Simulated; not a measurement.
**A low-energy model for CrTe2 (P-3m1): bands, U and J**

Wanted: the parameters of a Hubbard-Kanamori model for CrTe2 (P-3m1).

Main program and level: unnamed code; non-magnetic LDA, then constrained RPA, plane waves, PAW.

**1. Starting point**

Symmetry: P-3m1, No. 164, trigonal system. Conventional cell: a = 3.863 Å, b = 3.863 Å, c = 6.200 Å, α = 90.00°, β = 90.00°, γ = 120.00°. Nearest to Cr lie 6 Te at 2.71 Å. Nearest to Te lie 3 Cr at 2.71 Å. Farther neighbours and most contacts between anions are not listed.

The cell and positions are those that the Materials Project relaxed with its own functionals (PBE, PBE+U or r2SCAN), kept fixed. At the settings of the band run the largest force is still 0.48 eV/Å. Spin-orbit coupling is left out unless a step names it. The default PAW set here is soft_2. Its files were made with PBE.

**2. LDA bands and orbital weights**

This step: DFT, LDA, plane waves, PAW.

Input file input.yaml:

```yaml
crystal:
  lattice:
    - [2.73173704, -2.73173707, -1.0e-08]
    - [-2.73173704, 1.0e-08, 2.73173707]
    - [-3.57931375, -3.5793137, -3.5793137]
  atoms:
    - { symbol: Cr, position: [0.0, 0.0, 0.5] }
    - { symbol: Te, position: [0.33333333, 0.66666667, 0.25212453] }
    - { symbol: Te, position: [0.66666667, 0.33333333, 0.74787547] }
kpoints:
  mp_grid: { grid: [12, 12, 4] }
  band_path:
    path:
      - [[0.0, 0.0, 0.0], [0.5, 0.0, 0.0], [0.33333333, 0.33333333, 0.0], [0.0, 0.0, 0.0], [0.0, 0.0, 0.5], [0.5, 0.0, 0.5], [0.33333333, 0.33333333, 0.5], [0.0, 0.0, 0.5]]
      - [[0.5, 0.0, 0.5], [0.5, 0.0, 0.0]]
      - [[0.33333333, 0.33333333, 0.5], [0.33333333, 0.33333333, 0.0]]
    npoints: 10
hamiltonian:
  xc: lda
scf:
  occupations: { method: gaussian, width: 0.08 }
  n_extra_bands: 19
  max_iter: 150
output:
  eigenvalues: true
  forces: true
  stress: true
  fatbands: true
  write_density: true
  write_potential: true
  elf: true
  volumetric_format: npy
```

Run with:

```bash
$ dft run input.yaml --threads 4 --pin off --max-ram 9216MiB --backend cpu --events-out ev --progress --plain --runs-dir out
```

Numbers of over 12 decimals in the logs are rounded to 6 here.

Output:

```text
scf.n_extra_bands = 19 over 23 filled bands (N_el = 46.0): the run solves 42 bands
Engine: dft, aarch64-unknown-linux-gnu
Pseudopotentials: kind: paw
Pseudopotential: Cr, paw, valence charge 14, recommended cutoff 420 eV (normal), Cr.paw
Pseudopotential: Te, paw, valence charge 16, recommended cutoff 420 eV (normal), Te.paw
Functional definition: SPW92
  exchange = slater_x
  correlation = pw_c
Crystal: 3 atoms, lattice volume = 80.131 Å³
Basis set: ecut = 420 eV, 1557 PW (Γ)
Bands: 42, of which v1, the nominal top of the filled ones, is band 23 counted from 1 (22 counted from 0)
Symmetry: 12 space group operations
Space group: P-3m1 (ITA 164), of the structure as read, at distance tolerance 4.3e-5 Å
k-points: 69 of 576
Non-local potential: Cr, projectors of the file, l = 0: 3, l = 1: 2, l = 2: 3, l = 3: 1
Non-local potential: Te, projectors of the file, l = 0: 2, l = 1: 2, l = 2: 2, l = 3: 2
PAW form: soft (Blöchl's): semilocal exchange-correlation on the pseudo side does not see the compensation charge
PAW frozen core: Cr, regenerated for the run's functional, and the local potential with it (the file was generated under x = pbe(κ = 0.804, μ = 0.219515), c = pbe(β = 0.066725))
PAW frozen core: Te, regenerated for the run's functional, and the local potential with it (the file was generated under x = pbe(κ = 0.804, μ = 0.219515), c = pbe(β = 0.066725))
PAW one-centre angular grid: Cr, 590 points (default); XC on 64 Gauss nodes
PAW one-centre angular grid: Te, 590 points (default); XC on 64 Gauss nodes
Initial density: superposition of atomic densities (neutral atoms: chi_scale 0, normalization atom), corrected by the library's trained network
Initial wavefunctions: pseudopotential atomic-orbital guess
Functional: x = slater, c = lda
SCF iter   1: F=—  HF=-16976.837873 eV  |F-HF|=—  |Δ(HF+E_count)|=         —  Δρ=6.34e-3  dr2=1.29e-2  ethr=1.77e-3  ⟨swp⟩=6.0  Hψ=13124  notcnv=0  defer=506
preconditioner: auto → LDOS  [metal: Δε(μ)=0.005 eV  Ē_g=13.087 eV  σ=0.080 eV  W_gap=0.03  n_scr=22 (ndim 8)  ℏωp=17.6 eV  f_vac=0.023  D(μ)=5.13/eV (n_scr^D=42)  β→1.0]
SCF iter   2: F=—  HF=-16976.844838 eV  |F-HF|=—  |Δ(HF+E_count)|=   6.96e-3  Δρ=1.12e-2  dr2=3.82e-2  ethr=2.80e-5  ⟨swp⟩=2.0  Hψ=5466  notcnv=0  defer=620
SCF iter   3: F=—  HF=-16976.838474 eV  |F-HF|=—  |Δ(HF+E_count)|=   6.36e-3  Δρ=7.05e-3  dr2=1.55e-2  ethr=2.80e-5  ⟨swp⟩=2.0  Hψ=3688  notcnv=0  defer=620
SCF iter   4: F=—  HF=-16976.834593 eV  |F-HF|=—  |Δ(HF+E_count)|=   3.88e-3  Δρ=2.24e-3  dr2=1.53e-3  ethr=2.80e-5  ⟨swp⟩=1.0  Hψ=2075  notcnv=0  defer=620
SCF iter   5: F=—  HF=-16976.834164 eV  |F-HF|=—  |Δ(HF+E_count)|=   4.28e-4  Δρ=4.04e-4  dr2=5.39e-5  ethr=3.33e-6  ⟨swp⟩=1.0  Hψ=2075  notcnv=0  defer=620
SCF iter   6: F=—  HF=-16976.834151 eV  |F-HF|=—  |Δ(HF+E_count)|=   1.35e-5  Δρ=3.72e-5  dr2=6.97e-7  ethr=1.17e-7  ⟨swp⟩=1.6  Hψ=2277  notcnv=0  defer=620
SCF iter   7: F=—  HF=-16976.834151 eV  |F-HF|=—  |Δ(HF+E_count)|=   8.39e-8  Δρ=1.24e-5  dr2=2.16e-7  ethr=2.17e-10  ⟨swp⟩=17.7  Hψ=23262  notcnv=0
SCF iter   8: F=-16976.834151 eV  HF=-16976.834151 eV  |F-HF|=7.56e-9  |Δ(HF+E_count)|=   1.14e-8  Δρ=4.25e-6  dr2=1.05e-8  ethr=2.17e-10  ⟨swp⟩=7.1  Hψ=10755  notcnv=0
SCF 1 converged in 8 iterations: F = -16976.834151 eV  dr2 = 1.05e-8
  greatest PAW one-centre occupation: 1.000 electrons in one spin orbital (limit 2), on the Cr atom at site 0 (counted from 0), in its partial waves of l = 0
NSCF: frozen V_eff on 93 k-points
SCF converged after 8 iterations
Free energy (F): -16976.834151 eV
Harris-Foulkes:  -16976.834151 eV  (|F-HF|=7.56e-9)
Internal energy: -16976.816851 eV  (E = F + TS)
E sigma→0 (E₀):  -16976.825501 eV
Entropy (-TS):   -0.017299 eV (-5.766 meV/atom)
Fermi energy:    9.588506 eV
--- Per-component energies (eV) ---
  E_band       = -763.815421
  E_kinetic    = 703.056625
  E_local      = -4519.443083  (includes V_loc(G=0)·N_el)
  E_nonlocal   = -524.499343
  E_hartree    = 2484.147240
  E_xc         = -383.740319
  E_vxc        = -384.176569  (∫ρ·V_xc dr)
  E_paw        = -10162.149231  (= ΣΔE_a)
  E_vpaw       = -1007.043626  (= ΣTr[D̂ρ^β])
  E_aug_tail   = -0.000096  (compensation charges beyond the density's cutoff)
  E_ewald      = -4575.911092
  E_core_change = 1.722447  (= ΣΔE_core)
  E_smearing   = -0.017299  (= −TS)
  E_closure    = 0.000000  (closes the sum)
  Σ components = -16976.834151   (vs F -16976.834151, Δ=0.00e0)
--- Forces (eV/Å), atoms counted from 1 ---
  atom   1  Cr     0.00000000     0.00000000     0.00000000
  atom   2  Te    -0.27513818    -0.27513817    -0.27513817
  atom   3  Te     0.27513818     0.27513817     0.27513817
  max |Σ_I F_I| component: 1.11e-16 eV/Å
--- Stress (GPa, compression-positive) ---
       -9.906041       1.961111       1.961111
        1.961111      -9.906041       1.961111
        1.961111       1.961111      -9.906041
  P = ⅓ Tr σ = -9.9060 GPa (-99.060 kbar)
--- Band table (eV; the first three rows and the last of 69) ---
  k-point 0: bands = [... 19 lower, 9.2013, 9.2013, 9.5316, 10.3446, 10.3446, 10.6456, 12.0490, 12.0490, ... 15 higher]
  k-point 1: bands = [... 19 lower, 8.9034, 9.1964, 9.1964, 10.1423, 10.1949, 10.1949, 12.2435, 12.2435, ... 15 higher]
  k-point 2: bands = [... 19 lower, 7.5019, 9.1920, 9.1920, 10.0117, 10.0623, 10.0623, 12.4266, 12.4266, ... 15 higher]
  k-point 68: bands = [... 19 lower, 6.5515, 7.9327, 7.9327, 9.5004, 9.7187, 9.7187, 11.8507, 11.8507, ... 15 higher]
```

It took 6.8 s on 4 threads of Arm Neoverse V2, shared host; peak memory 0.51 GiB; 26 s of CPU time.

This step gave:

```
pressure : -9.906 GPa
```

Electronic bands along the path, in eV, zero at the Fermi level:

| point | band 20 | band 21 | band 22 | band 23 | band 24 | band 25 | band 26 | band 27 |
| --- | --- | --- | --- | --- | --- | --- | --- | --- |
| Γ | -0.39 | -0.39 | -0.06 | 0.76 | 0.76 | 1.06 | 2.46 | 2.46 |
| halfway | -2.15 | -1.08 | -0.61 | -0.11 | 0.39 | 0.43 | 2.13 | 2.54 |
| M | -2.40 | -2.04 | -1.55 | -0.33 | -0.04 | 0.18 | 1.63 | 2.69 |
| halfway | -2.64 | -2.26 | -2.03 | -0.03 | 0.05 | 0.37 | 1.52 | 1.71 |
| K | -2.36 | -2.36 | -2.18 | -0.11 | 0.36 | 0.36 | 1.24 | 1.24 |
| halfway | -2.33 | -1.61 | -0.70 | -0.27 | 0.32 | 0.88 | 1.57 | 2.42 |
| Γ | -0.39 | -0.39 | -0.06 | 0.76 | 0.76 | 1.06 | 2.46 | 2.46 |
| halfway | -0.69 | -0.39 | -0.39 | 0.55 | 0.61 | 0.61 | 2.65 | 2.65 |
| A | -2.09 | -0.40 | -0.40 | 0.42 | 0.47 | 0.47 | 2.84 | 2.84 |
| halfway | -2.12 | -1.08 | -1.03 | -0.30 | 0.55 | 0.66 | 1.52 | 2.11 |
| L | -2.24 | -1.11 | -0.83 | -0.55 | -0.04 | 0.17 | 1.99 | 2.46 |
| halfway | -2.58 | -1.72 | -1.29 | -0.19 | 0.10 | 0.16 | 1.86 | 2.54 |
| H | -3.04 | -1.66 | -1.66 | -0.09 | 0.13 | 0.13 | 2.26 | 2.26 |
| halfway | -2.10 | -1.75 | -1.02 | -0.16 | 0.32 | 0.60 | 1.63 | 1.76 |
| A | -2.09 | -0.40 | -0.40 | 0.42 | 0.47 | 0.47 | 2.84 | 2.84 |
| jump to L | -2.24 | -1.11 | -0.83 | -0.55 | -0.04 | 0.17 | 1.99 | 2.46 |
| halfway | -2.18 | -1.59 | -1.31 | -0.35 | -0.04 | 0.18 | 2.07 | 2.33 |
| M | -2.40 | -2.04 | -1.55 | -0.33 | -0.04 | 0.18 | 1.63 | 2.69 |
| jump to H | -3.04 | -1.66 | -1.66 | -0.09 | 0.13 | 0.13 | 2.26 | 2.26 |
| halfway | -2.57 | -1.95 | -1.95 | -0.10 | 0.23 | 0.23 | 1.69 | 1.69 |
| K | -2.36 | -2.36 | -2.18 | -0.11 | 0.36 | 0.36 | 1.24 | 1.24 |

Of the projections kept (Cr 3d, Te 5p), the largest for each band there; the rest of the weight can lie on other orbitals:

| point | band 20 | band 21 | band 22 | band 23 | band 24 | band 25 | band 26 | band 27 |
| --- | --- | --- | --- | --- | --- | --- | --- | --- |
| Γ | Cr 3d 0.99 | Cr 3d 0.99 | Cr 3d 0.87 | Te 5p 0.97 | Te 5p 0.97 | Te 5p 0.99 | Te 5p 0.63 | Te 5p 0.63 |
| M | Te 5p 0.50 | Cr 3d 0.61 | Te 5p 0.97 | Cr 3d 0.81 | Cr 3d 1.00 | Cr 3d 0.89 | Cr 3d 0.51 | Te 5p 0.61 |
| K | Te 5p 0.72 | Te 5p 0.72 | Te 5p 0.97 | Cr 3d 0.95 | Cr 3d 0.77 | Cr 3d 0.77 | Cr 3d 0.65 | Cr 3d 0.65 |
| Γ | Cr 3d 0.99 | Cr 3d 0.99 | Cr 3d 0.87 | Te 5p 0.97 | Te 5p 0.97 | Te 5p 0.99 | Te 5p 0.63 | Te 5p 0.63 |
| A | Te 5p 0.94 | Cr 3d 0.99 | Cr 3d 0.99 | Cr 3d 0.71 | Te 5p 0.99 | Te 5p 0.99 | Te 5p 0.65 | Te 5p 0.65 |
| L | Te 5p 0.52 | Te 5p 0.96 | Te 5p 0.95 | Cr 3d 0.88 | Cr 3d 1.00 | Cr 3d 0.92 | Te 5p 0.52 | Cr 3d 0.50 |

Valence density in the ac plane at fractional y = 0.000, with atoms of Cr within 0.2 Å of it. It is the smooth field of the valence electrons, not physical close to the nuclei.

Ten steps, logarithmic in the rise over the least value, from '0' (0 e/Å³) to '9' (20 e/Å³), each cell a mean:
```
00000000000000
00000000000000
00000111110000
00001111111000
00011122211000
00111122211110
11111122211111
32211111111123
65321111111245
88521111111368
99631111111479
98631111111378
76421111111256
43211111111123
11111111111111
11111122211111
00011122211100
00001111111000
00000111110000
00000011000000
00000000000000
00000000000000
```
Columns run along a (3.9 Å), rows up along c (6.2 Å). Atoms in or near the plane, at fractional coordinates: Cr at (0.00, 0.50).

ELF in the ac plane at fractional y = 0.000, with atoms of Cr within 0.2 Å of it. It is the smooth field of the valence electrons, not physical close to the nuclei.

Ten even steps from '0' (0.01) to '9' (0.94), each cell a mean:
```
00001122210000
00012344432100
00124566653210
11235666665311
12345655565421
12356655566422
11246655665421
21135665654212
65213455542135
98411333321268
99621222211379
98511233321279
76312444432146
32124555553212
11245655665321
12356655566421
12356655565422
11245666665321
00134666654210
00013455542100
00001222211000
00000111100000
```
Columns run along a (3.9 Å), rows up along c (6.2 Å). Atoms in or near the plane, at fractional coordinates: Cr at (0.00, 0.50).

[end of part 1 of 2]

[Paths, hosts, dates, memory and timing lines, banners, echoed tables and standing remarks are left out of the program output.]

[Logs are printed without paths, hosts, clocks, repeated set-up lines and the standing remarks that a program may print on its own settings, such as how far it seeks lower states.]

[Runs of the session that timed out or met a known fault of the program may be left out.]

[Hosts, paths, dates, database ids (printed as entryN), source tags and the programs' standing remarks are cut or masked in the printed files.]
